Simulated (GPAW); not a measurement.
**NaScSe2: optical spectrum from first principles**

Aim: the dielectric function of NaScSe2, and the optical constants that follow from it.

Calculated with GPAW 26.7.0; DFT, PBE, plane-wave PAW (GPAW data sets), scalar-relativistic, RPA, optical limit.

### 1. The starting structure

It takes space group R-3m (No. 166, trigonal). The conventional cell has a = 3.919 Å, b = 3.919 Å, c = 20.708 Å, α = 90.00°, β = 90.00°, γ = 120.00°. Se has 3 Sc at 2.72 Å and 3 Na at 2.98 Å nearest. Sc has 6 Se at 2.72 Å nearest. Nearest to Na lie 6 Se at 2.98 Å. Farther neighbours and most contacts between anions are not listed.

### 2. Ground state

The self-consistent density comes first; it also tells whether there is a gap, which decides the occupations and the need for a Drude term.

This step: DFT, PBE, plane-wave PAW (GPAW data sets), scalar-relativistic, ground state (GPAW 26.7.0).

Contents of gs.py:

```python
from ase import Atoms
from ase.dft.bandgap import bandgap
from gpaw import GPAW, PW, FermiDirac

atoms = Atoms(['Se', 'Se', 'Sc', 'Na'],
              cell=[[1.959549965400, 1.131346700000, 6.902670000000],
                    [-1.959549965400, 1.131346700000, 6.902670000000],
                    [0.000000000000, -2.262693400000, 6.902670000000]],
              scaled_positions=[[0.760420000000, 0.760420000000, 0.760420000000],
                                [0.239580000000, 0.239580000000, 0.239580000000],
                                [0.500000000000, 0.500000000000, 0.500000000000],
                                [0.000000000000, 0.000000000000, 0.000000000000]],
              pbc=[True, True, True])
atoms.calc = GPAW(mode=PW(500), xc='PBE', kpts={'size': (7, 7, 7), 'gamma': True},
                  occupations=FermiDirac(0.05), maxiter=150, txt='gs.txt')
print('energy (eV)', atoms.get_potential_energy())
print('Fermi level (eV)', atoms.calc.get_fermi_level())
print('valence electrons', atoms.calc.get_number_of_electrons())
print('gap (eV)', bandgap(atoms.calc, output=None)[0])
print('direct gap (eV)', bandgap(atoms.calc, direct=True, output=None)[0])
atoms.calc.write('gs.gpw')
```

Started as:

```console
> OMP_NUM_THREADS=1 python gs.py
```

Numbers of over 12 decimals in the logs are rounded to 6 here.

What it wrote:

```text
__  _  _
 | _ |_)|_||  |
 |__||  | ||/\| - 26.7.0

Versions:
  Python: 3.12.14
  ASE:    3.29.0
  Numpy:  2.5.5
  Scipy:  1.18.1
  Libxc:  7.0.0

Input parameters:
  mode=PW(ecut=500.0),
  kpts=MonkhorstPack(size=(7, 7, 7), gamma=True),
  maxiter=150,
  occupations=Occupations(name='fermi-dirac', width=0.05, fixmagmom=False),
  xc=XC(name='PBE')

Diagonalizing LCAO Hamiltonian
Converting LCAO to pw mode

       Se

       Sc

       Se

       Na

Atoms  # Å, Bohr magnetons
|   | symbol |         x |         y |         z |    initial magnetic moments |
| 0 |     Se | -0.000000 |  0.000000 | 15.746785 | ( 0.0000,  0.0000,  0.0000) |
| 1 |     Se | -0.000000 | -0.000000 |  4.961225 | ( 0.0000,  0.0000,  0.0000) |
| 2 |     Sc |  0.000000 |  0.000000 | 10.354005 | ( 0.0000,  0.0000,  0.0000) |
| 3 |     Na |  0.000000 |  0.000000 |  0.000000 | ( 0.0000,  0.0000,  0.0000) |

Unit cell  # Å
| periodic |         x |         y |        z |  lengths |    angles |
|      yes |  1.959550 |  1.131347 | 6.902670 | 7.264065 | 31.299905 |
|      yes | -1.959550 |  1.131347 | 6.902670 | 7.264065 | 31.299905 |
|      yes |  0.000000 | -2.262693 | 6.902670 | 7.264065 | 31.299905 |

Number of symmetries: 12
Symmetry operations  # r_c * U_cc + t_c -> r_c
|    | kind |            matrix            |
|  0 |  E   |  1, 0, 0,  0, 1, 0,  0, 0, 1 |
|  1 |  σ   |  1, 0, 0,  0, 0, 1,  0, 1, 0 |
|  2 |  σ   |  0, 1, 0,  1, 0, 0,  0, 0, 1 |
|  3 |  C3  |  0, 1, 0,  0, 0, 1,  1, 0, 0 |
|  4 |  C3  |  0, 0, 1,  1, 0, 0,  0, 1, 0 |
|  5 |  σ   |  0, 0, 1,  0, 1, 0,  1, 0, 0 |
|  6 |  C2  |  0, 0,-1,  0,-1, 0, -1, 0, 0 |
|  7 |  S6  |  0, 0,-1, -1, 0, 0,  0,-1, 0 |
|  8 |  S6  |  0,-1, 0,  0, 0,-1, -1, 0, 0 |
|  9 |  C2  |  0,-1, 0, -1, 0, 0,  0, 0,-1 |
| 10 |  C2  | -1, 0, 0,  0, 0,-1,  0,-1, 0 |
| 11 |  i   | -1, 0, 0,  0,-1, 0,  0, 0,-1 |

BZ-sampling:
  Number of BZ points: 343
  Number of IBZ points: 44

  Monkhorst-Pack size: [7, 7, 7]
  Monkhorst-Pack shift: [0, 0, 0]

K-points  # in reciprocal-cell coordinates
|     |                                coordinates |     weight |
|   0 | (  0.00000000,   0.00000000,   0.00000000) | 0.00291545 |
|   1 | (  0.14285714,   0.00000000,  -0.14285714) | 0.01749271 |
|   2 | (  0.14285714,   0.00000000,   0.00000000) | 0.01749271 |
|   3 | (  0.14285714,   0.14285714,  -0.14285714) | 0.01749271 |
|   4 | (  0.14285714,   0.14285714,   0.00000000) | 0.01749271 |
|   5 | (  0.14285714,   0.14285714,   0.14285714) | 0.00583090 |
|   6 | (  0.28571429,  -0.14285714,  -0.14285714) | 0.01749271 |
|   7 | (  0.28571429,   0.00000000,  -0.28571429) | 0.01749271 |
|   8 | (  0.28571429,   0.00000000,  -0.14285714) | 0.03498542 |
|   9 | (  0.28571429,   0.00000000,   0.00000000) | 0.01749271 |
| ... |                                            |            |
|  43 | (  0.42857143,   0.42857143,   0.42857143) | 0.00583090 |

Plane wave coefficients: 2347
Cutoff: 500.0 eV

Spin-components: 1 (collinear spins)
Bands:           22
Projectors:      21
Spin-degeneracy: 2
Datatype:        complex128

Parallelization:
  kpt:    1
  domain: 1
  band:   1

Density:
  Valence electrons: 30.0
  Components: 1
  Grid points: [40 40 40]
  Charge: 0.0  # |e|

Potential:
  Grid points: [40 40 40]

species:
  Se:
    name:    Selenium
    id:
    Z:       34.0
    valence: 6
    core:    28
    charge:  0.0  # [|e|]
    compensation charges:
      type: gauss
      rc: 0.27  # [Å]
      lmax: 2
    cutoffs:
      filter: 1.77  # [Å]
      core: 2.67  # [Å]
    projectors
    | kind |    occ | energy [eV] | rcut [Å] |
    |   4s |  2.000 |     -17.277 |    0.847 |
    |   4p |  4.000 |      -6.512 |    1.005 |
    |    s |        |       9.935 |    0.847 |
    |    p |        |      20.699 |    1.005 |
    |    d |        |       0.000 |    0.847 |

    Using partial waves for Se as LCAO basis

  Sc:
    name:    Scandium
    id:
    Z:       21.0
    valence: 11
    core:    10
    charge:  0.0  # [|e|]
    compensation charges:
      type: gauss
      rc: 0.39  # [Å]
      lmax: 2
    cutoffs:
      filter: 2.14  # [Å]
      core: 1.08  # [Å]
    projectors
    | kind |    occ | energy [eV] | rcut [Å] |
    |   3s |  2.000 |     -55.031 |    1.228 |
    |   4s |  2.000 |      -4.183 |    1.228 |
    |   3p |  6.000 |     -33.625 |    1.281 |
    |   4p |  0.000 |      -1.467 |    1.281 |
    |   3d |  1.000 |      -3.233 |    1.196 |
    |    d |        |      23.979 |    1.196 |

    Using partial waves for Sc as LCAO basis

  Na:
    name:    Sodium
    id:
    Z:       11.0
    valence: 7
    core:    4
    charge:  0.0  # [|e|]
    compensation charges:
      type: gauss
      rc: 0.37  # [Å]
      lmax: 2
    cutoffs:
      filter: 2.17  # [Å]
      core: 2.59  # [Å]
    projectors
    | kind |    occ | energy [eV] | rcut [Å] |
    |   3s |  1.000 |      -2.744 |    1.201 |
    |   2p |  6.000 |     -28.672 |    1.217 |
    |   3p |  0.000 |      -0.743 |    1.217 |
    |    s |        |      24.468 |    1.201 |
    |    d |        |       0.000 |    1.238 |

    Using partial waves for Na as LCAO basis

Reference energy: -157414.557879  # eV

eigensolver:
  PPCG
  Converge bands: occupied
  niter=2

density mixing:
  MSR1-Mixer
  Pratt-step length: 0.05
  Maximum mixing coefficient: 0.75
  Old densities: 10
  SVD Regularization: 0.005
  Good broyden scale: 1.0
  Trust region scale: 1.0
  Backstep threshold: 4.0
  History deletion threshold: 6.0
  Fourier metric: weight=20.0, sigma=0.015

occupation numbers:
  Fermi-Dirac:
    width: 0.0500  # eV

poisson solver:
  ecut: 4000.0  # eV

xc functional:
  name: PBE with 2 nearest neighbor stencil

convergence criteria:
- Maximum [total energy] change in last 3 cyles: 0.0005 eV / valence electron
- Maximum integral of absolute [dens]ity change: 0.0001 electrons / valence electron
- Maximum integral of absolute [eigenst]ate change: 4e-08 eV^2 / valence electron
maximum number of iterations: 150

SCF iterations
|iter     |      energy | eigst |  dens |
|iter:   1||  -19.759519 | -0.07 |       |
|iter:   2||  -19.643685 | -1.57 | -1.15 |
|iter:   3||  -19.322859 | -1.19 | -1.20 |
|iter:   4||  -19.333806 | -1.69 | -1.68 |
|iter:   5||  -19.342530 | -2.94 | -2.01 |
|iter:   6||  -19.337765c| -3.15 | -2.24 |
|iter:   7||  -19.337830c| -3.87 | -3.09 |
|iter:   8||  -19.337837c| -5.61 | -3.59 |
|iter:   9||  -19.337838c| -6.62 | -4.30c|
|iter:  10||  -19.337838c| -7.64c| -4.99c|

Converged in 10 steps
SCF loop duration: 107.896 s (10.790 s/step)
Energy contributions relative to reference atoms: (reference = -157414.557879)

Energy contributions:
  Kinetic:          24.598721
  Coulomb:         -25.169435
  Zero:              0.047285
  External:          0.000000
  Xc:              -18.814409
  Entropy:          -0.000000
  Spinorbit:         0.000000
  ----------------------------
  Free energy:     -19.337838
  Extrapolated:    -19.337838

dipole moment: (0.000000, -0.000000, -19.324713)  # |e|*Ang

Fermi level: 4.886
Eigenvalues  # (at kpt = [0.000, 0.000, 0.000])
| band index |      eig [eV] | occ [0-2] |
|          0 |       -45.317 |     2.000 |
|        ... |               |           |
|          7 |        -8.350 |     2.000 |
|          8 |        -7.483 |     2.000 |
|          9 |         0.199 |     2.000 |
|         10 |         2.511 |     2.000 |
|         11 |         2.511 |     2.000 |
|         12 |         3.807 |     2.000 |
|         13 |         4.247 |     2.000 |
|         14 |         4.247 |     2.000 |
|         15 |         6.183 |     0.000 |
|         16 |         6.183 |     0.000 |
|         17 |         6.403 |     0.000 |
|         18 |         7.712 |     0.000 |
|         19 |         8.206 |     0.000 |
|         20 |         8.206 |     0.000 |
|         21 |         9.055 |     0.000 |

Gap: 1.300 eV
Transition (v -> c):
  (s=0, k=0, n=14, [0.00, 0.00, 0.00]) -> (s=0, k=39, n=15, [0.43, 0.43, -0.14])
Direct/indirect transitions are different
Direct gap: 1.936 eV
Transition at: (s=0, k=0, n=14, [0.00, 0.00, 0.00])

--- standard output ---
energy (eV) -19.337838
Fermi level (eV) 4.885553
valence electrons 30.0
gap (eV) 1.300490
direct gap (eV) 1.936134
```

Wall time 1.9 min (1 thread of Arm Neoverse V1, shared host); peak memory 0.29 GiB.

This step gave:

```
energy                 : -19.34 eV
Fermi energy           : 4.886 eV
gap on the k-mesh      : 1.300 eV
direct gap on the mesh : 1.936 eV
electrons              : 30
```

There is a gap, 1.30 eV on this mesh (points off the mesh can give less), so no carriers' term is needed.

### 3. Bands for the response

The response needs many more empty bands than the density does.

This step: DFT, PBE, plane-wave PAW (GPAW data sets), scalar-relativistic, bands at fixed density (GPAW 26.7.0).

Contents of nscf.py:

```python
from ase.dft.bandgap import bandgap
from gpaw import GPAW, FermiDirac

calc = GPAW('gs.gpw').fixed_density(kpts={'size': (9, 9, 9), 'gamma': True}, nbands=63, convergence={'bands': 57},
                                    occupations=FermiDirac(0.001), txt='nscf.txt')
print('gap (eV)', bandgap(calc, output=None)[0])
print('direct gap (eV)', bandgap(calc, direct=True, output=None)[0])
print('top band over the Fermi level (eV)', min(calc.get_eigenvalues(kpt=k)[56] for k in range(len(calc.get_ibz_k_points()))) - calc.get_fermi_level())
calc.write('full.gpw', mode='all')
```

Started as:

```console
> OMP_NUM_THREADS=1 python nscf.py
```

What it wrote:

```text
Diagonalizing LCAO Hamiltonian
Converting LCAO to pw mode
convergence criteria:
- Maximum integral of absolute [eigenst]ate change: 4e-08 eV^2 / valence electron
maximum number of iterations: 150

SCF iterations
|iter     |      energy | eigst |  dens |
|iter:   1||             | +3.68 |       |
|iter:   2||             | +2.38 |       |
|iter:   3||             | +1.54 |       |
|iter:   4||             | +0.45 |       |
|iter:   5||             | -0.27 |       |
|iter:   6||             | -1.29 |       |
|iter:   7||             | -2.03 |       |
|iter:   8||             | -3.05 |       |
|iter:   9||             | -3.75 |       |
|iter:  10||             | -4.67 |       |
|iter:  11||             | -5.32 |       |
|iter:  12||             | -6.13 |       |
|iter:  13||             | -6.70 |       |
|iter:  14||             | -7.27 |       |
|iter:  15||             | -7.65c|       |
SCF steps: 15
  __  _  _
 | _ |_)|_||  |
 |__||  | ||/\| - 26.7.0

Versions:
  Python: 3.12.14
  ASE:    3.29.0
  Numpy:  2.5.5
  Scipy:  1.18.1
  Libxc:  7.0.0

Input parameters:
  mode=PW(ecut=500.0),
  convergence={'bands': 57},
  gpts=array([40, 40, 40]),
  kpts=MonkhorstPack(size=(9, 9, 9), gamma=True),
  maxiter=150,
  nbands=63,
  occupations=Occupations(name='fermi-dirac', width=0.001, fixmagmom=False),
  parallel={},
  xc=XC(name='PBE')

--- standard output ---
gap (eV) 1.289471
direct gap (eV) 1.936134
top band over the Fermi level (eV) 26.542632
```

Wall time 13 min (1 thread); peak memory 0.5 GiB.

This step gave:

```
gap on the k-mesh : 1.289 eV
```

(Continued in part 2 of 2.)

[Machine, clock and banner lines and Python warnings are left out of the logs.]

[Logs are printed without paths, hosts, clocks, repeated set-up lines and the standing remarks that a program may print on its own settings, such as how far it seeks lower states.]

[Hosts, paths, dates, database ids (printed as entryN), source tags and the programs' standing remarks are cut or masked in the printed files.]
